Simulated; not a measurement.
# BaAl4 with Si on a Al site: unfolded bands, part 2 of 3

How much of the parent's band structure survives the defect in BaAl4 with Si on a Al site? Spin–orbit coupling is left out of the bands throughout.

DFT, PBE, plane-wave PAW, default files, scalar-relativistic.

So far: The host crystal; Relaxing the atoms; Effective bands.

## Step 4: Effective bands (continued)

A(k,E), total over k along the path and E. Zero: Fermi level.

Ten even steps from '_' (0.04 eV⁻¹) to '@' (4.04 eV⁻¹), each cell a mean:
```
::------##==::::::----::----::..__..====--::--++@@@@##--....
....::::++==::....--++++----==______--::__......==--**--::==
____::++==--::--++--::::==++==..__..++..________..--##@@##==
__..++==....----..______....--==::++::--..______::++==%%@@**
****::::::::----::..______....==**==::--++++++==####==++++==
==::....__..____..::....::::--::--::__..++++++##--::==::::--
..::::______________::::____..--==--====....::::--==++--::==
::--++..____________________..--**==------::..__..--::==++--
..::::++--::::::::::......::------==----::..____::....--====
::....--++++----====++++==::==--::::==::..::::----::----====
**--::::::--==::::::::::==++::______..::--**##@@####--::....
::::________..::::::::::..........::------::::::....::______
..::--::..________________::------::..::::..::______....____
======----::____________..::::::::::::::::==__________..____
::::--==--::--..........::::..________..--::::__________::::
______..--==++++++++++==::..__________::____....________....
__________..::--::::----..__________::________::________..__
______________::========--::..____::____________::::::--::..
____________....________::--====--..______________....____::
__________....____________....::::..____________________....
______..::..______________________....__________............
______..____________________________________________________
```
Columns: k along the path (Å⁻¹) from 0 to 3.81 (not evenly spaced); rows upwards: E (eV) from -8.7 to 3.36.

Peaks of A(k,E) at the labelled points: for each region the eleven nearest the zero at most, each over 6 % of that point's highest, less those above the energy where the solved bands run out; weight and spread sum the levels within three half widths or 0.3 eV, so near peaks share levels. Peaks of the spectral function, the first 40 of 54 rows:

| point | weight on | E (eV) | A (1/eV) | weight near the peak | rms spread of levels (eV) |
| --- | --- | --- | --- | --- | --- |
| Γ | total | -8.04 | 0.346 | 0.156 | 0 |
| Γ | total | -4.3 | 2.661 | 1.96 | 0.14 |
| Γ | total | -4.06 | 2.64 | 1.943 | 0.132 |
| Γ | total | -2.42 | 4.039 | 2.637 | 0.158 |
| Γ | total | -2.12 | 2.536 | 2.637 | 0.158 |
| Γ | total | -1.46 | 0.731 | 0.27 | 0.13 |
| Γ | total | -0.56 | 2.15 | 0.936 | 0 |
| Γ | total | 0.62 | 4.454 | 2.971 | 0.15 |
| Γ | total | 2.88 | 2.235 | 1.068 | 0.08 |
| X | total | -6.32 | 2.432 | 1.7 | 0.166 |
| X | total | -6.02 | 2.033 | 1.7 | 0.166 |
| X | total | -5.24 | 3.773 | 1.881 | 0.048 |
| X | total | -4.7 | 0.925 | 0.276 | 0.073 |
| X | total | -3.06 | 2.04 | 0.913 | 0.036 |
| X | total | -2.1 | 2.164 | 0.978 | 0.103 |
| X | total | -1.6 | 2.346 | 1.098 | 0.076 |
| X | total | 0.84 | 2.021 | 1.016 | 0.116 |
| X | total | 1.94 | 3.227 | 1.983 | 0.117 |
| X | total | 3.3 | 2.078 | 1.002 | 0.094 |
| P | total | -6.26 | 2.801 | 1.511 | 0.075 |
| P | total | -5.3 | 4.221 | 2.139 | 0.099 |
| P | total | -2.74 | 2 | 1.059 | 0.15 |
| P | total | -1.74 | 2.826 | 1.812 | 0.151 |
| P | total | -0.04 | 2.144 | 0.989 | 0.025 |
| P | total | 2.5 | 3.134 | 1.896 | 0.11 |
| N | total | -6.96 | 2.792 | 1.777 | 0.174 |
| N | total | -4.96 | 0.26 | 0.083 | 0.117 |
| N | total | -3.84 | 2.247 | 1.797 | 0.203 |
| N | total | -3.46 | 2.052 | 1.932 | 0.223 |
| N | total | -1.54 | 2.03 | 1.089 | 0.129 |
| N | total | -0.58 | 3.316 | 2.862 | 0.205 |
| N | total | -0.24 | 2.872 | 1.933 | 0.154 |
| N | total | 0.3 | 1.488 | 0.816 | 0.203 |
| N | total | 0.86 | 3.235 | 2.484 | 0.152 |
| N | total | 1.04 | 3.12 | 2.484 | 0.152 |
| M | total | -8.04 | 1.199 | 0.539 | 0.012 |
| M | total | -6.52 | 2.148 | 1.066 | 0.11 |
| M | total | -2.34 | 3.97 | 2.807 | 0.188 |
| M | total | -0.44 | 3.05 | 1.946 | 0.099 |
| M | total | -0.32 | 3.08 | 1.946 | 0.099 |

The DOS has structure finer than the step of the table below, so its rows give means over 1 eV, whole bins alone (the curve runs from -29.5 to 3.08 eV). Peaks (eV: height): total -27.7: 39.9, -13.1: 73.6, -1.6: 14.3, 1.6: 14.4; Al 3p -13.1: 4.08, -4.4: 3.67, -1.6: 11.9, 1.5: 7.16; Al 3s -7.3: 2.98, -6.7: 3.30, -6.1: 4.06, 0.9: 2.81; Ba 5p -13.1: 68.4; Si 3p -13.1: 0.172, -6.7: 0.338, -2.1: 1.27, 1.2: 0.585.

DOS against E, zero at the Fermi level; means over each step; 7 of 9 lines; values in states/eV/cell:

| E (eV) | total | Al 3p | Al 3s | Ba 5p | Si 3p | Ba 6s | Si 3s |
| --- | --- | --- | --- | --- | --- | --- | --- |
| -29 | 0 | 0 | 0 | 0 | 0 | 0 | 0 |
| -28 | 7.89 | 0.584 | 0.0169 | 3.3e-4 | 0.0110 | 0.0924 | 2.4e-4 |
| -27 | 0.109 | 0.00787 | 1.9e-4 | 0 | 1.5e-4 | 0.00149 | 2.7e-6 |
| -26 | 0 | 0 | 0 | 0 | 0 | 0 | 0 |
| -25 | 0 | 0 | 0 | 0 | 0 | 0 | 0 |
| -24 | 0 | 0 | 0 | 0 | 0 | 0 | 0 |
| -23 | 0 | 0 | 0 | 0 | 0 | 0 | 0 |
| -22 | 0 | 0 | 0 | 0 | 0 | 0 | 0 |
| -21 | 0 | 0 | 0 | 0 | 0 | 0 | 0 |
| -20 | 0 | 0 | 0 | 0 | 0 | 0 | 0 |
| -19 | 0 | 0 | 0 | 0 | 0 | 0 | 0 |
| -18 | 0 | 0 | 0 | 0 | 0 | 0 | 0 |
| -17 | 0 | 0 | 0 | 0 | 0 | 0 | 0 |
| -16 | 0 | 0 | 0 | 0 | 0 | 0 | 0 |
| -15 | 0 | 0 | 0 | 0 | 0 | 0 | 0 |
| -14 | 0.0173 | 0.00121 | 4.9e-4 | 0.0155 | 4.4e-5 | 2.7e-5 | 3.3e-5 |
| -13 | 24.0 | 1.18 | 0.227 | 22.5 | 0.0460 | 0.0528 | 0.0161 |
| -12 | 0 | 0 | 0 | 0 | 0 | 0 | 0 |
| -11 | 0 | 0 | 0 | 0 | 0 | 0 | 0 |
| -10 | 2.1e-4 | 2.0e-5 | 9.0e-5 | 0 | 0 | 5.1e-5 | 4.7e-5 |
| -9 | 1.99 | 0.476 | 0.558 | 0 | 0.00325 | 0.204 | 0.657 |
| -8 | 2.51 | 0.728 | 1.32 | 0 | 0.0380 | 0.203 | 0.0973 |
| -7 | 4.59 | 1.68 | 2.29 | 0 | 0.182 | 0.126 | 0.116 |
| -6 | 5.82 | 2.34 | 2.73 | 0 | 0.260 | 0.176 | 0.104 |
| -5 | 5.01 | 2.39 | 2.05 | 0 | 0.172 | 0.123 | 0.138 |
| -4 | 5.94 | 3.15 | 2.15 | 0 | 0.253 | 0.136 | 0.0548 |
| -3 | 7.30 | 4.67 | 1.44 | 0 | 0.652 | 0.239 | 0.0438 |
| -2 | 11.7 | 9.08 | 0.896 | 0 | 0.873 | 0.178 | 0.0366 |
| -1 | 9.52 | 7.55 | 0.720 | 0 | 0.334 | 0.0734 | 0.0600 |
| 0 | 6.43 | 3.92 | 1.12 | 0 | 0.258 | 0.0811 | 0.102 |
| 1 | 11.7 | 5.80 | 2.47 | 0 | 0.434 | 0.236 | 0.149 |
| 2 | 13.3 | 6.31 | 2.24 | 0 | 0.432 | 0.314 | 0.0835 |

This run's widths, added to any smearing of the DOS itself: Gaussian 0.3 eV, Lorentzian 0.05 eV plus 0.03 an eV of depth. The intensity by binding energy, zero at the Fermi level; values in % of the maximum within 13 eV:

| binding energy (eV) | 21.2 eV | 150 eV | 1486.7 eV | 5414.7 eV | 5950 eV |
| --- | --- | --- | --- | --- | --- |
| -1 | 0.817 | 0.663 | 0.0803 | 0.0660 | 0.0660 |
| 0 | 21.0 | 16.4 | 0.956 | 0.499 | 0.488 |
| 1 | 51.4 | 51.5 | 2.06 | 0.906 | 0.880 |
| 2 | 71.0 | 65.8 | 2.65 | 1.20 | 1.17 |
| 3 | 69.2 | 46.9 | 2.98 | 1.62 | 1.59 |
| 4 | 76.1 | 41.1 | 3.59 | 2.05 | 2.01 |
| 5 | 70.5 | 35.9 | 3.51 | 2.06 | 2.02 |
| 6 | 94.6 | 44.5 | 4.65 | 2.76 | 2.71 |
| 7 | 66.1 | 30.2 | 3.38 | 2.06 | 2.02 |
| 8 | 48.5 | 21.5 | 2.80 | 1.85 | 1.82 |
| 9 | 37.5 | 19.2 | 2.93 | 2.05 | 2.03 |
| 10 | 2.81 | 2.23 | 0.988 | 0.933 | 0.933 |
| 11 | 1.10 | 2.37 | 1.85 | 1.84 | 1.84 |
| 12 | - | 7.09 | 6.79 | 6.78 | 6.79 |
| 13 | - | 106 | 106 | 106 | 106 |
| 14 | - | 10.2 | 9.87 | 9.87 | 9.87 |
| 15 | - | 2.36 | 2.17 | 2.18 | 2.18 |
| 16 | - | 1.12 | 0.959 | 0.972 | 0.975 |
| 17 | - | 0.719 | 0.559 | 0.576 | 0.579 |
| 18 | - | 0.549 | 0.384 | 0.406 | 0.411 |
| 19 | - | 0.480 | 0.299 | 0.328 | 0.333 |
| 20 | - | 0.469 | 0.260 | 0.298 | 0.304 |
| 21 | - | 0.507 | 0.252 | 0.303 | 0.311 |
| 22 | - | 0.606 | 0.273 | 0.344 | 0.356 |
| 23 | - | 0.805 | 0.335 | 0.440 | 0.458 |
| 24 | - | 1.21 | 0.476 | 0.645 | 0.674 |
| 25 | - | 2.16 | 0.818 | 1.13 | 1.19 |
| 26 | - | 5.17 | 1.92 | 2.70 | 2.83 |
| 27 | - | 24.0 | 8.81 | 12.5 | 13.1 |
| 28 | - | 54.8 | 20.1 | 28.5 | 29.9 |
| 29 | - | 8.56 | 3.15 | 4.46 | 4.67 |

Maxima picked by a test of local sharpness, so broad peaks and shoulders can be missing; peaks within 0.45 eV of a curve's cut are left out. Valence peaks, by row:

| photon energy (eV) | binding energy (eV) | height (% of the maximum within 13 eV) | main shell | its share (%) |
| --- | --- | --- | --- | --- |
| 21.2 | 8.85 | 42.23 | Al 3s | 48.46 |
| 21.2 | 7.3 | 68.82 | Al 3s | 82.01 |
| 21.2 | 6.15 | 100 | Al 3s | 82.17 |
| 21.2 | 4.35 | 84.23 | Al 3s | 78.43 |
| 21.2 | 3.15 | 70.71 | Al 3s | 63.53 |
| 21.2 | 2.15 | 73.9 | Al 3s | 38.23 |
| 21.2 | 1.6 | 67.04 | Al 3p | 47.58 |
| 150 | 27.7 | 72.68 | Ba 5s | 96.67 |
| 150 | 13.1 | 113.4 | Ba 5p | 91.28 |
| 150 | 8.85 | 21.92 | Si 3s | 47.54 |
| 150 | 7.3 | 31.07 | Al 3s | 62.89 |
| 150 | 6.15 | 46.78 | Al 3s | 60.81 |
| 150 | 4.3 | 44.63 | Al 3s | 51.12 |
| 150 | 2.05 | 66.08 | Al 3p | 70.44 |
| 150 | 1.6 | 69.18 | Al 3p | 79.56 |
| 1487 | 27.7 | 26.66 | Ba 5s | 99.53 |
| 1487 | 13.1 | 112.6 | Ba 5p | 99.51 |
| 1487 | 6.15 | 4.918 | Al 3s | 82.2 |
| 5415 | 27.7 | 37.78 | Ba 5s | 99.75 |
| 5415 | 13.1 | 112.5 | Ba 5p | 99.72 |
| 5950 | 27.7 | 39.63 | Ba 5s | 99.75 |
| 5950 | 13.1 | 112.5 | Ba 5p | 99.73 |

Shapes are the site's partial DOS without matrix elements, which overweights lines from ligand s bands. Intensity against emission energy less the core level's binding energy, zero at the Fermi level; read off at these points; 7 of 10 lines; values in % of the unpolarised maximum:

| emission energy less the core level's binding energy (eV) | Al K-beta | Al K-beta, E along x | Al K-beta, E along y | Al K-beta, E along z | Al L2,3 | Si K-beta | Si K-beta, E along x |
| --- | --- | --- | --- | --- | --- | --- | --- |
| -29.0 | 0.867 | 0.869 | 0.869 | 0.861 | 0.0839 | 0.229 | 0.165 |
| -28.0 | 2.81 | 2.83 | 2.83 | 2.78 | 0.327 | 0.616 | 0.414 |
| -27.0 | 1.89 | 1.91 | 1.91 | 1.86 | 0.196 | 0.443 | 0.307 |
| -26.0 | 0.568 | 0.570 | 0.570 | 0.563 | 0.0682 | 0.181 | 0.141 |
| -25.0 | 0.285 | 0.285 | 0.285 | 0.286 | 0.0536 | 0.128 | 0.109 |
| -24.0 | 0.203 | 0.202 | 0.202 | 0.206 | 0.0532 | 0.117 | 0.105 |
| -23.0 | 0.175 | 0.173 | 0.173 | 0.180 | 0.0572 | 0.119 | 0.110 |
| -22.0 | 0.169 | 0.167 | 0.167 | 0.174 | 0.0637 | 0.128 | 0.120 |
| -21.0 | 0.176 | 0.173 | 0.173 | 0.182 | 0.0726 | 0.141 | 0.133 |
| -20.0 | 0.193 | 0.189 | 0.189 | 0.199 | 0.0845 | 0.160 | 0.151 |
| -19.0 | 0.220 | 0.216 | 0.216 | 0.228 | 0.101 | 0.184 | 0.174 |
| -18.0 | 0.264 | 0.260 | 0.260 | 0.273 | 0.123 | 0.218 | 0.206 |
| -17.0 | 0.337 | 0.331 | 0.331 | 0.347 | 0.158 | 0.269 | 0.251 |
| -16.0 | 0.478 | 0.471 | 0.471 | 0.492 | 0.218 | 0.355 | 0.324 |
| -15.0 | 0.864 | 0.849 | 0.849 | 0.893 | 0.367 | 0.558 | 0.480 |
| -14.0 | 3.11 | 3.03 | 3.03 | 3.27 | 1.69 | 1.56 | 1.18 |
| -13.0 | 8.12 | 8.14 | 8.14 | 8.07 | 6.18 | 3.65 | 2.73 |
| -12.0 | 2.32 | 2.36 | 2.36 | 2.25 | 1.05 | 1.37 | 1.19 |
| -11.0 | 1.35 | 1.35 | 1.35 | 1.34 | 0.980 | 1.04 | 1.05 |
| -10.0 | 2.01 | 1.99 | 1.99 | 2.07 | 2.74 | 1.40 | 1.55 |
| -9.0 | 6.14 | 6.03 | 6.03 | 6.36 | 21.5 | 2.80 | 3.42 |
| -8.0 | 11.3 | 11.8 | 11.8 | 10.4 | 50.0 | 8.58 | 11.4 |
| -7.0 | 19.7 | 22.5 | 22.5 | 14.2 | 79.1 | 22.0 | 28.9 |
| -6.0 | 26.8 | 27.5 | 27.5 | 25.3 | 96.6 | 30.6 | 33.5 |
| -5.0 | 30.7 | 30.3 | 30.3 | 31.5 | 77.0 | 28.2 | 28.2 |
| -4.0 | 39.6 | 36.3 | 36.3 | 46.3 | 77.7 | 39.9 | 38.7 |
| -3.0 | 57.7 | 53.8 | 53.8 | 65.6 | 53.8 | 79.1 | 69.0 |
| -2.0 | 94.3 | 89.2 | 89.2 | 104 | 34.5 | 93.8 | 74.0 |
| -1.7 | 99.7 | 92.0 | 92.0 | 115 | 31.2 | 80.3 | 63.8 |
| -1.6 | 99.8 | 91.4 | 91.4 | 117 | 30.4 | 75.2 | 60.0 |
| -1.5 | 98.9 | 90.0 | 90.0 | 117 | 29.8 | 70.1 | 56.3 |
| -1.0 | 82.6 | 74.1 | 74.1 | 99.5 | 27.2 | 48.1 | 41.1 |
| 0.0 | 29.0 | 27.0 | 27.0 | 31.6 | 14.0 | 19.2 | 18.1 |
| 1.0 | 4.87 | 4.53 | 4.53 | 5.37 | 0.462 | 4.04 | 3.64 |

Window up to 3.1 eV. Shell moments, by row:

| element | shell | occupied states an atom | centre of occupied part (eV) | rms width of occupied part (eV) | centre up to the window's top (eV) | rms width up to the window's top (eV) |
| --- | --- | --- | --- | --- | --- | --- |
| Al | 3s | 0.9835 | -5.244 | 2.479 | -3.097 | 3.809 |
| Al | 3p | 2.376 | -3.707 | 4.147 | -1.923 | 4.251 |
| Ba | 5s | 1.821 | -27.7 | 0.07246 | -27.7 | 0.07246 |
| Ba | 6s | 0.4066 | -6.773 | 5.908 | -3.968 | 6.307 |
| Ba | 5p | 5.617 | -13.09 | 0.1343 | -13.09 | 0.1343 |
| Ba | 6p | 0.3106 | -4.708 | 2.537 | -3.945 | 3.152 |
| Si | 3s | 1.361 | -6.948 | 2.673 | -5.28 | 4.111 |
| Si | 3p | 2.936 | -3.426 | 2.684 | -1.912 | 3.259 |

The broadened DOS, unweighted empty DOS by E, zero at the Fermi level; read off at these points:

E (eV), broadened DOS, unweighted empty DOS (states/eV/cell) and a bar:
```
    -0.93        0.0 
    -0.82        0.0 
    -0.72        0.0 
    -0.53        0.0 
    -0.42        0.2 
    -0.33        0.4 #
    -0.23        1.0 ##
    -0.12        1.9 ####
    -0.03        3.2 #######
     0.17        6.0 #############
     0.28        7.2 ################
     0.38        8.2 ##################
     0.47        9.0 ####################
     0.57        9.7 #####################
     0.68       10.2 #######################
     0.88       11.1 #########################
     0.97       11.6 ##########################
     1.07       12.0 ###########################
     1.18       12.4 ############################
     1.27       12.8 #############################
     1.38       13.2 #############################
     1.57       13.5 ##############################
     1.68       13.5 ##############################
     1.77       13.5 ##############################
     1.88       13.4 ##############################
     1.98       13.4 ##############################
     2.08       13.3 ##############################
     2.27       13.0 #############################
     2.38       12.8 ############################
     2.48       12.7 ############################
```

The spectra weight each projected shell by its atomic cross section (Dirac–Hartree–Slater) and angular factor, for linear light with the analyser at 0° from the polarisation. Broadening, on top of any smearing of the DOS itself: a Gaussian of 0.3 eV and a Lorentzian of 0.05 eV plus 0.03 times the binding energy (full widths), Fermi edge at 20 K. Curves are cut 10 eV under the photon energy, above any shell that the free atom's threshold puts out of reach, or at the lower edge of the window: 11.2 eV at 21.2 eV, 29.6 eV at 150 eV, 29.6 eV at 1486.7 eV, 29.6 eV at 5414.7 eV and 29.6 eV at 5950 eV. Dipole terms alone, which is rough above 3 keV; no background, satellites or final-state effects.

Share of each shell in the spectrum's area (%), by photon energy:

| shell | 21.2 eV | 150 eV | 1486.7 eV | 5414.7 eV | 5950 eV |
| --- | --- | --- | --- | --- | --- |
| Al 3s | 66.4 | 24.0 | 11.4 | 6.6 | 6.3 |
| Al 3p | 17.6 | 32.8 | 2.0 | 0.3 | 0.2 |
| Ba 5s | 0.0 | 17.2 | 21.8 | 30.3 | 31.4 |
| Ba 5p | 0.0 | 17.2 | 62.1 | 61.0 | 60.2 |
| Ba 6p | 2.8 | 0.1 | 0.2 | 0.1 | 0.1 |
| Si 3s | 5.2 | 3.2 | 1.6 | 1.0 | 1.0 |
| Si 3p | 7.4 | 5.1 | 0.4 | 0.1 | 0.0 |

States with weight above 0.08 nearest the zero at Γ of the zone, within the window kept, -9.0 to 3.4 eV (levels that the program groups as degenerate share a row):

| E (eV) | weight, total |
| --- | --- |
| -2.47 | 0.88 |
| -2.40 | 0.94 |
| -2.10 | 0.80 |
| -1.44 | 0.15 |
| -0.56 | 0.94 |
| 0.35 | 0.12 |
| 0.60 | 0.98 |
| 0.63 | 0.83 |
| 0.89 | 0.98 |
| 2.89 | 0.98 |

States with weight above 0.08 nearest the zero at X of the zone, within the window kept, -9.0 to 3.4 eV (levels that the program groups as degenerate share a row):

| E (eV) | weight, total |
| --- | --- |
| -3.07 | 0.90 |
| -2.47 | 0.08 |
| -2.11 | 0.86 |
| -1.60 | 0.96 |
| -1.36 | 0.12 |
| 0.85 | 0.88 |
| 1.20 | 0.10 |
| 1.90 | 0.37 |
| 1.93 | 0.92 |
| 2.15 | 0.61 |

States with weight above 0.08 nearest the zero at P of the zone, within the window kept, -9.0 to 3.4 eV (levels that the program groups as degenerate share a row):

| E (eV) | weight, total |
| --- | --- |
| -2.75 | 0.78 |
| -2.54 | 0.08 |
| -1.89 | 0.71 |
| -1.71 | 0.93 |
| -1.37 | 0.17 |
| -0.04 | 0.97 |
| 2.25 | 0.23 |
| 2.46 | 0.90 |
| 2.60 | 0.75 |
| 3.29 | 0.10 |

The largest force component on a free atom is 0.027 eV/Å, so the atoms are at rest for these settings too. At the Fermi level the DOS is 6.15 states/eV a cell, and on the broadened curves Al 3p holds 65 % of the total there.

Measured cost: 48 s on 4 threads of Intel Xeon Platinum 8559C (Emerald Rapids), shared host (SCF, states at listed k-points and DOS, PBE, Ba4Al15Si, 20 atoms, k-mesh 6×6×6, cutoff 420 eV).

(Continued in part 3 of 3.)

[Logs are printed without paths, hosts, clocks, repeated set-up lines and the standing remarks that a program may print on its own settings, such as how far it seeks lower states.]

[Hosts, paths, dates, database ids (printed as entryN), source tags and the programs' standing remarks are cut or masked in the printed files.]

[Maps of the electrostatic potential energy from the program leave out the sawtooth potential of an applied field or a dipole correction, so their vacuum need not be flat; work functions include it.]
